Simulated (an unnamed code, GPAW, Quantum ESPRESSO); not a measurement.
# Bands by layer and vacuum level of monolayer H-TaSe2, part 8 of 9

Aim: the bands that angle-resolved photoemission would see on monolayer H-TaSe2, and the vacuum level. The plain 1×1 cell leaves out the charge-density wave that the real sheet forms. Spin–orbit coupling is left out of the bands unless a step names it.

From the literature, measured:
- Band energy, second non-dispersive CDW state, below Fermi level: 0.9 eV (ARPES; MBE monolayer on bilayer graphene; Weak non-dispersive feature seen near graphene K point, overlapping graphene pi bands; charge-density-wave phase on a substrate.). “Controlling structure and interfacial interaction of monolayer TaSe2 on bilayer graphene”, 2024, arxiv:2407.19207.
- Band energy, upper non-dispersive band, below Fermi level: 0.3 eV (ARPES; MBE-grown monolayer on bilayer graphene; 10 K; Weak non-dispersive state, seen in the graphene K-point spectrum and overlapping graphene pi bands; charge density wave phase). “Controlling structure and interfacial interaction of monolayer TaSe2 on bilayer graphene”, 2024, pmc:11018566.

unnamed code, Quantum ESPRESSO 7.5 and GPAW 26.7.0; DFT, LDA, plane-wave PAW, default files, scalar-relativistic (the session's first sound run).

So far, work function, upper face (eV): step 3 (relaxing the atoms, LDA) 5.60; step 4 (layer-resolved bands, DOS and potential, LDA) 5.60; step 6 (Quantum ESPRESSO: planar potential) 5.61; step 9 (GPAW, plane waves, LDA, GPAW) 5.61.

## Step 10: GPAW with atomic orbitals

This step: DFT, LDA, PAW datasets of GPAW, numerical atomic orbitals (LCAO), scalar-relativistic (GPAW 26.7.0).

An atomic-orbital basis pays off in large cells; this run shows what it costs in accuracy.

run.py

```python
import json
import numpy as np
from ase import Atoms
from ase.parallel import paropen
from gpaw import GPAW, PW, FermiDirac, Mixer, MixerDif, setup_paths

atoms = Atoms(['Se', 'Ta', 'Se'],
              cell=[[3.361257, -0.0, 0.0], [-1.680629, 2.910934, -0.0], [0.0, -0.0, 18.330276]],
              scaled_positions=[[0.333333, 0.666667, 0.59073], [0.666667, 0.333333, 0.500027], [0.333333, 0.666667, 0.409324]],
              pbc=(True, True, True),
              magmoms=[0.0, -0.6, 0.0])
params = dict(mode='lcao',
              xc='LDA',
              kpts={'size': (12, 12, 1), 'gamma': True},
              occupations=FermiDirac(0.05),
              nbands=-8,
              maxiter=200,
              txt='gs.txt',
              basis='dzp',
              h=0.2,
              mixer=MixerDif(0.05, 8, 80))
atoms.calc = calc = GPAW(**params)
atoms.get_potential_energy()
ef = calc.get_fermi_level()
nk, ns = len(calc.get_ibz_k_points()), calc.get_number_of_spins()
out = dict(free=atoms.get_potential_energy(force_consistent=True), ef=ef, nel=calc.get_number_of_electrons(), cell=atoms.cell[:], frac=atoms.get_scaled_positions(wrap=False),
           eig=[[calc.get_eigenvalues(k, s) for k in range(nk)] for s in range(ns)], forces=atoms.get_forces(apply_constraint=False), moments=atoms.get_magnetic_moments())
out['v'] = calc.get_electrostatic_potential().mean(axis=(0, 1))
out['site_potential'] = calc.get_atomic_electrostatic_potentials()
dos = calc.dos(shift_fermi_level=False)
e = ef + np.arange(-30, 12, 0.05)
out['e'], out['dos'] = e - ef, dos.raw_dos(e, width=0.15)
kpts = [[0.333333, 0.333333, 0.0], [0.316667, 0.316667, 0.0], [0.3, 0.3, 0.0], [0.283333, 0.283333, 0.0], ..., [0.35, 0.3, 0.0]]  # list cut here
bands = calc.fixed_density(kpts=kpts, symmetry='off', txt='bands.txt')
out['band_e'] = [[bands.get_eigenvalues(k, s) for k in range(len(kpts))] for s in range(ns)]
bands.write('bands.gpw', mode='all')
with paropen('out.json', 'w') as f:
    json.dump(out, f, default=lambda a: a.tolist())
```

Started as:

```console
$ OMP_NUM_THREADS=1 mpirun -n 8 gpaw python run.py > run.log
```

Numbers of over 12 decimals in the logs are rounded to 6 here.

Output:

```text
__  _  _
 | _ |_)|_||  |
 |__||  | ||/\| - 26.7.0

units:  Angstrom and eV
cores:  8
OpenMP: True

Versions:

Paths:

Git-hashes:

OMP_NUM_THREADS: 1

Environment variables:
  GPAW_CPUPY:          False
  GPAW_DEBUG:          False
  GPAW_MPI_BACKEND:    cgpaw
  GPAW_MPI_OPTIONS:    None
  GPAW_NO_C_EXTENSION: False
  GPAW_NO_GPU_MPI:     False
  GPAW_TRACE:          False
  GPAW_USE_GPUS:       False

Input parameters:
  mode=LCAO(),
  basis={'default': 'dzp'},
  h=0.2,
  kpts=MonkhorstPack(size=(12, 12, 1), gamma=True),
  maxiter=200,
  mixer=Pulay(name='pulay', nmaxold=8, beta=0.05, weight=80, sigma=0.015, g_ss=None),
  nbands=-8,
  occupations=Occupations(name='fermi-dirac', width=0.05, fixmagmom=False),
  xc=XC(name='LDA')

        Se

           Ta

        Se

Atoms  # Å, Bohr magnetons
|   | symbol |         x |        y |         z |    initial magnetic moments |
|---|--------|-----------|----------|-----------|-----------------------------|
| 0 |     Se | -0.000002 | 1.940624 | 10.828244 | ( 0.0000,  0.0000,  0.0000) |
| 1 |     Ta |  1.680630 | 0.970310 |  9.165633 | ( 0.0000,  0.0000, -0.6000) |
| 2 |     Se | -0.000002 | 1.940624 |  7.503022 | ( 0.0000,  0.0000,  0.0000) |

Unit cell  # Å
| periodic |         x |         y |         z |   lengths |     angles |
|----------|-----------|-----------|-----------|-----------|------------|
|      yes |  3.361257 | -0.000000 |  0.000000 |  3.361257 |  90.000000 |
|      yes | -1.680629 |  2.910934 | -0.000000 |  3.361257 |  90.000000 |
|      yes |  0.000000 | -0.000000 | 18.330276 | 18.330276 | 120.000007 |

Number of symmetries: 1
Symmetry operations  # r_c * U_cc + t_c -> r_c
|   | kind |            matrix            |
|---|------|------------------------------|
| 0 |  E   |  1, 0, 0,  0, 1, 0,  0, 0, 1 |

BZ-sampling:
  Number of BZ points: 144
  Number of IBZ points: 74

  Monkhorst-Pack size: [12, 12, 1]
  Monkhorst-Pack shift: [0.041667, 0.041667, 0.0]

K-points  # in reciprocal-cell coordinates
|     |                                coordinates |     weight |
|-----|--------------------------------------------|------------|
|   0 | ( -0.00000000,  -0.00000000,   0.00000000) | 0.00694444 |
|   1 | ( -0.00000000,   0.08333333,   0.00000000) | 0.01388889 |
|   2 | ( -0.00000000,   0.16666667,   0.00000000) | 0.01388889 |
|   3 | ( -0.00000000,   0.25000000,   0.00000000) | 0.01388889 |
|   4 | ( -0.00000000,   0.33333333,   0.00000000) | 0.01388889 |
|   5 | ( -0.00000000,   0.41666667,   0.00000000) | 0.01388889 |
|   6 | ( -0.00000000,   0.50000000,   0.00000000) | 0.00694444 |
|   7 | (  0.08333333,  -0.41666667,   0.00000000) | 0.01388889 |
|   8 | (  0.08333333,  -0.33333333,   0.00000000) | 0.01388889 |
|   9 | (  0.08333333,  -0.25000000,   0.00000000) | 0.01388889 |
| ... |                                            |            |
|  73 | (  0.50000000,   0.50000000,   0.00000000) | 0.00694444 |

basis functions: 55
Spin-components: 2 (collinear spins)
Bands:           21
Projectors:      16
Spin-degeneracy: 1
Datatype:        <class 'complex'>

  Storage: CPU
  Wave functions: 2_735_040 bytes (341_880 per core)

Parallelization:
  kpt:    8
  domain: 1
  band:   1

Density:
  Valence electrons: 25.0
  Components: 2
  Grid points: [16 16 92]
  Charge: 0.0  # |e|

Potential:
  Grid points: [16 16 92]

species:
  Se:
    name:    Selenium
    Z:       34.0
    valence: 6
    core:    28
    charge:  0.0  # [|e|]
    file:    Se.LDA.gz
    compensation charges:
      type: gauss
      rc: 0.27  # [Å]
      lmax: 2
    cutoffs:
      filter: 1.77  # [Å]
      core: 2.67  # [Å]
    projectors
    | kind |    occ | energy [eV] | rcut [Å] |
    |------|--------|-------------|----------|
    |   4s |  2.000 |     -17.472 |    0.847 |
    |   4p |  4.000 |      -6.656 |    1.005 |
    |    s |        |       9.739 |    0.847 |
    |    p |        |      20.555 |    1.005 |
    |    d |        |       0.000 |    0.847 |

    LCAO basis set for Se:
      Name: dzp
      File: Se.dzp.basis.gz
      Number of radial functions: 5
      Number of spherical harmonics: 13
        l=0, rc=5.7344 Bohr: 4s-sz confined orbital
        l=1, rc=7.2656 Bohr: 4p-sz confined orbital
        l=0, rc=3.1875 Bohr: 4s-dz split-valence wave
        l=1, rc=4.2188 Bohr: 4p-dz split-valence wave
        l=2, rc=7.2656 Bohr: d-type Gaussian polarization
      Number of RI-basis functions 0

  Ta:
    name:    Tantalum
    Z:       73.0
    valence: 13
    core:    60
    charge:  0.0  # [|e|]
    file:    Ta.LDA.gz
    compensation charges:
      type: gauss
      rc: 0.42  # [Å]
      lmax: 2
    cutoffs:
      filter: 2.36  # [Å]
      core: 3.45  # [Å]
    projectors
    | kind |    occ | energy [eV] | rcut [Å] |
    |------|--------|-------------|----------|
    |   5s |  2.000 |     -72.979 |    1.365 |
    |   6s |  2.000 |      -5.599 |    1.365 |
    |   5p |  6.000 |     -39.590 |    1.349 |
    |   6p |  0.000 |      -1.483 |    1.349 |
    |   5d |  3.000 |      -3.794 |    1.307 |
    |    d |        |      23.417 |    1.307 |

    LCAO basis set for Ta:
      Name: dzp
      File: Ta.dzp.basis.gz
      Number of radial functions: 11
      Number of spherical harmonics: 29
        l=0, rc=3.4531 Bohr: 5s-sz confined orbital
        l=0, rc=9.2500 Bohr: 6s-sz confined orbital
        l=1, rc=4.1562 Bohr: 5p-sz confined orbital
        l=1, rc=13.0938 Bohr: 6p-sz confined orbital
        l=2, rc=7.7188 Bohr: 5d-sz confined orbital
        l=0, rc=2.2031 Bohr: 5s-dz split-valence wave
        l=0, rc=5.5781 Bohr: 6s-dz split-valence wave
        l=1, rc=2.6094 Bohr: 5p-dz split-valence wave
        l=1, rc=8.1250 Bohr: 6p-dz split-valence wave
        l=2, rc=4.5156 Bohr: 5d-dz split-valence wave
        l=1, rc=9.2500 Bohr: p-type Gaussian polarization
      Number of RI-basis functions 0

Reference energy: -555956.666863  # eV

eigensolver:
  <gpaw.new.lcao.eigensolver.LCAOEigensolver object at 0x4a94bcbe8ec0>
density mixing:
  Pulay-Mixer
  Linear mixing parameters: 0.05
  Old densities: 8
  Fourier metric: weight=80, sigma=0.015

occupation numbers:
  Fermi-Dirac:
    width: 0.0500  # eV

FastPoissonSolver using
    Stencil: 8*3+1=25 point O(h^6) finite-difference Laplacian
    FFT axes: [np.int64(0), np.int64(1), np.int64(2)]
    FST axes: []

xc functional:
  name: None
interpolation: tri-quintic # 5. degree polynomial

        Se

           Ta

        Se

Atoms  # Å, Bohr magnetons
|   | symbol |         x |        y |         z |    initial magnetic moments |
[...]
|   5 | ( -0.00000000,   0.41666667,   0.00000000) | 0.01388889 |
|   6 | ( -0.00000000,   0.50000000,   0.00000000) | 0.00694444 |
|   7 | (  0.08333333,  -0.41666667,   0.00000000) | 0.01388889 |
|   8 | (  0.08333333,  -0.33333333,   0.00000000) | 0.01388889 |
|   9 | (  0.08333333,  -0.25000000,   0.00000000) | 0.01388889 |
| ... |                                            |            |
|  73 | (  0.50000000,   0.50000000,   0.00000000) | 0.00694444 |

basis functions: 55
Spin-components: 2 (collinear spins)
Bands:           21
Projectors:      16
Spin-degeneracy: 1
Datatype:        <class 'complex'>

  Storage: CPU
  Wave functions: 2_735_040 bytes (341_880 per core)

Parallelization:
  kpt:    8
  domain: 1
  band:   1

Density:
  Valence electrons: 25.0
  Components: 2
  Grid points: [16 16 92]
  Charge: 0.0  # |e|

Potential:
  Grid points: [16 16 92]

species:
  Se:
    name:    Selenium
    Z:       34.0
    valence: 6
    core:    28
    charge:  0.0  # [|e|]
    file:    Se.LDA.gz
    compensation charges:
      type: gauss
      rc: 0.27  # [Å]
      lmax: 2
    cutoffs:
      filter: 1.77  # [Å]
      core: 2.67  # [Å]
    projectors
    | kind |    occ | energy [eV] | rcut [Å] |
    |------|--------|-------------|----------|
    |   4s |  2.000 |     -17.472 |    0.847 |
    |   4p |  4.000 |      -6.656 |    1.005 |
    |    s |        |       9.739 |    0.847 |
    |    p |        |      20.555 |    1.005 |
    |    d |        |       0.000 |    0.847 |

    LCAO basis set for Se:
      Name: dzp
      File: Se.dzp.basis.gz
      Number of radial functions: 5
      Number of spherical harmonics: 13
        l=0, rc=5.7344 Bohr: 4s-sz confined orbital
        l=1, rc=7.2656 Bohr: 4p-sz confined orbital
        l=0, rc=3.1875 Bohr: 4s-dz split-valence wave
        l=1, rc=4.2188 Bohr: 4p-dz split-valence wave
        l=2, rc=7.2656 Bohr: d-type Gaussian polarization
      Number of RI-basis functions 0

  Ta:
    name:    Tantalum
    Z:       73.0
    valence: 13
    core:    60
    charge:  0.0  # [|e|]
    file:    Ta.LDA.gz
    compensation charges:
      type: gauss
      rc: 0.42  # [Å]
      lmax: 2
    cutoffs:
      filter: 2.36  # [Å]
      core: 3.45  # [Å]
    projectors
    | kind |    occ | energy [eV] | rcut [Å] |
    |------|--------|-------------|----------|
    |   5s |  2.000 |     -72.979 |    1.365 |
    |   6s |  2.000 |      -5.599 |    1.365 |
    |   5p |  6.000 |     -39.590 |    1.349 |
    |   6p |  0.000 |      -1.483 |    1.349 |
    |   5d |  3.000 |      -3.794 |    1.307 |
    |    d |        |      23.417 |    1.307 |

    LCAO basis set for Ta:
      Name: dzp
      File: Ta.dzp.basis.gz
      Number of radial functions: 11
      Number of spherical harmonics: 29
        l=0, rc=3.4531 Bohr: 5s-sz confined orbital
        l=0, rc=9.2500 Bohr: 6s-sz confined orbital
        l=1, rc=4.1562 Bohr: 5p-sz confined orbital
        l=1, rc=13.0938 Bohr: 6p-sz confined orbital
        l=2, rc=7.7188 Bohr: 5d-sz confined orbital
        l=0, rc=2.2031 Bohr: 5s-dz split-valence wave
        l=0, rc=5.5781 Bohr: 6s-dz split-valence wave
        l=1, rc=2.6094 Bohr: 5p-dz split-valence wave
        l=1, rc=8.1250 Bohr: 6p-dz split-valence wave
        l=2, rc=4.5156 Bohr: 5d-dz split-valence wave
        l=1, rc=9.2500 Bohr: p-type Gaussian polarization
      Number of RI-basis functions 0

Reference energy: -555956.666863  # eV

eigensolver:
  <gpaw.new.lcao.eigensolver.LCAOEigensolver object at 0x4a94bc9c5520>
density mixing:
  Pulay-Mixer
  Linear mixing parameters: 0.05
  Old densities: 8
  Fourier metric: weight=80, sigma=0.015

occupation numbers:
  Fermi-Dirac:
    width: 0.0500  # eV

FastPoissonSolver using
    Stencil: 8*3+1=25 point O(h^6) finite-difference Laplacian
    FFT axes: [np.int64(0), np.int64(1), np.int64(2)]
    FST axes: []

xc functional:
  name: None
interpolation: tri-quintic # 5. degree polynomial

convergence criteria:
- Maximum [total energy] change in last 3 cyles: 0.0005 eV / valence electron
- Maximum integral of absolute [dens]ity change: 0.0001 electrons / valence electron
- Maximum integral of absolute [eigenst]ate change: 4e-08 eV^2 / valence electron
maximum number of iterations: 200

SCF iterations
|iter     |      energy | eigst |  dens |  magmom |
|---------|-------------|-------|-------|---------|
|iter:   1|  -20.911478 |      c|       |  -0.5949|
|iter:   2|  -20.890336 |      c| -1.24 |  -0.5770|
|iter:   3|  -20.825066 |      c| -1.26 |  -0.4689|
|iter:   4|  -20.807157 |      c| -1.43 |  -0.3294|
|iter:   5|  -20.813447 |      c| -1.74 |  -0.2172|
|iter:   6|  -20.808337c|      c| -1.98 |  -0.1853|
|iter:   7|  -20.809988c|      c| -2.27 |  -0.1086|
|iter:   8|  -20.809892c|      c| -2.49 |  -0.1046|
|iter:   9|  -20.810668c|      c| -2.59 |  -0.0167|
|iter:  10|  -20.810590c|      c| -3.22 |  -0.0364|
|iter:  11|  -20.810647c|      c| -2.97 |  -0.0207|
|iter:  12|  -20.810684c|      c| -3.30 |  -0.0048|
|iter:  13|  -20.810681c|      c| -3.79 |  -0.0018|
|iter:  14|  -20.810681c|      c| -4.19c|  -0.0016|

Converged in 14 steps
Energy contributions relative to reference atoms: (reference = -555956.666863)

Energy contributions:
  Kinetic:          36.653795
  Coulomb:         -35.457336
  Zero:              0.137705
  External:          0.000000
  Xc:              -22.135012
  Entropy:          -0.019668
  Spinorbit:         0.000000
  ----------------------------
  Free energy:     -20.820515
  Extrapolated:    -20.810681

dipole moment: (-1.033828, 0.596881, 0.000001)  # |e|*Ang

Total magnetic moment: (0.000000, 0.000000, -0.001619)

Local magnetic moments
|        x |        y |         z |
|----------|----------|-----------|
| 0.000000 | 0.000000 | -0.000113 |  # Se   0
| 0.000000 | 0.000000 | -0.000476 |  # Ta   1
| 0.000000 | 0.000000 | -0.000113 |  # Se   2

Fermi level: -1.008
Eigenvalues  # (at kpt = [-0.000, -0.000, 0.000])
| band index |      eig [eV] | occ [0-1] |      eig [eV] | occ [0-1] |
|------------|---------------|-----------|---------------|-----------|
|          0 |       -68.657 |     1.000 |       -68.658 |     1.000 |
|        ... |               |           |               |           |
|          4 |       -15.400 |     1.000 |       -15.401 |     1.000 |
|          5 |       -14.080 |     1.000 |       -14.080 |     1.000 |
|          6 |        -6.727 |     1.000 |        -6.728 |     1.000 |
|          7 |        -2.933 |     1.000 |        -2.934 |     1.000 |
|          8 |        -2.933 |     1.000 |        -2.933 |     1.000 |
|          9 |        -2.684 |     1.000 |        -2.685 |     1.000 |
|         10 |        -1.717 |     1.000 |        -1.717 |     1.000 |
|         11 |        -1.716 |     1.000 |        -1.716 |     1.000 |
|         12 |        -0.337 |     0.000 |        -0.338 |     0.000 |
|         13 |         2.639 |     0.000 |         2.639 |     0.000 |
|         14 |         2.639 |     0.000 |         2.639 |     0.000 |
|         15 |         2.654 |     0.000 |         2.654 |     0.000 |
|         16 |         2.655 |     0.000 |         2.655 |     0.000 |
|         17 |         4.221 |     0.000 |         4.220 |     0.000 |
|         18 |         6.304 |     0.000 |         6.303 |     0.000 |
|         19 |         7.762 |     0.000 |         7.761 |     0.000 |
|         20 |        10.351 |     0.000 |        10.350 |     0.000 |

No gap
No difference between direct/indirect transitions

Forces  # eV/Ang
|        x |        y |        z |
|----------|----------|----------|
|  0.00028 | -0.00016 |  0.40491 |  # Se   0
| -0.00048 |  0.00028 |  0.00019 |  # Ta   1
|  0.00028 | -0.00016 | -0.40507 |  # Se   2

```

This step gave:

```yaml
free_energy: -20.82 eV
fermi_energy: -1.008 eV
work_function_upper_face: 5.602 eV
work_function_lower_face: 5.602 eV
dos_at_the_fermi_level: 2.469 states/eV/cell
```

A(k,E), total, spin up over k along the path and E. Zero: Fermi level.

Values in eV⁻¹, 12 rows by 16 columns, each cell a mean:
```
0.99 0.59 0.91 1.07 0.96 0.25 0.13 0.16 0.56 0.85 0.30 0.10 0.07 0.08 0.40 0.99
0.11 0.06 0.07 0.09 0.09 0.09 0.10 0.10 0.08 0.07 0.05 0.04 0.04 0.04 0.05 0.11
0.99 0.62 0.14 0.13 0.50 0.99 1.03 1.02 0.78 0.15 0.07 0.06 0.07 0.17 0.76 0.99
0.09 0.49 1.00 1.09 0.88 0.52 0.66 0.53 0.51 1.02 1.00 1.08 1.22 0.96 0.34 0.09
0.17 0.60 1.04 1.34 1.51 1.88 1.83 1.90 2.18 2.11 1.92 1.53 1.28 0.96 0.30 0.16
1.01 0.63 0.90 1.05 1.80 2.44 2.86 2.77 1.60 1.13 1.29 1.16 0.97 1.31 1.21 1.02
1.50 1.98 1.37 1.52 1.29 0.70 0.15 0.32 1.29 0.96 0.26 0.65 0.94 1.06 1.77 1.55
1.68 1.25 1.79 1.29 0.63 0.07 0.05 0.05 0.23 1.18 1.84 1.27 1.08 1.07 1.12 1.62
1.94 1.67 1.29 1.24 0.60 0.09 0.05 0.06 0.24 0.99 0.91 0.91 1.05 1.06 1.18 1.90
0.28 0.46 0.20 0.08 0.50 0.97 0.96 0.97 0.85 0.19 0.42 0.99 0.92 1.00 0.96 0.31
0.04 0.04 0.03 0.03 0.03 0.06 0.10 0.08 0.04 0.03 0.03 0.09 0.21 0.13 0.06 0.04
0.02 0.02 0.02 0.01 0.01 0.02 0.02 0.02 0.02 0.01 0.02 0.02 0.03 0.03 0.02 0.02
```
Columns: k along the path (Å⁻¹) from 0 to 2.95; rows upwards: E (eV) from -7.7 to 2.86.

(Part 8 of 9 ends here.)

[Logs are printed without paths, hosts, clocks, repeated set-up lines and the standing remarks that a program may print on its own settings, such as how far it seeks lower states.]

[Hosts, paths, dates, database ids (printed as entryN), source tags and the programs' standing remarks are cut or masked in the printed files.]

[Maps of the electrostatic potential energy from the unnamed code leave out the sawtooth potential of an applied field or a dipole correction, so their vacuum need not be flat; work functions include it.]
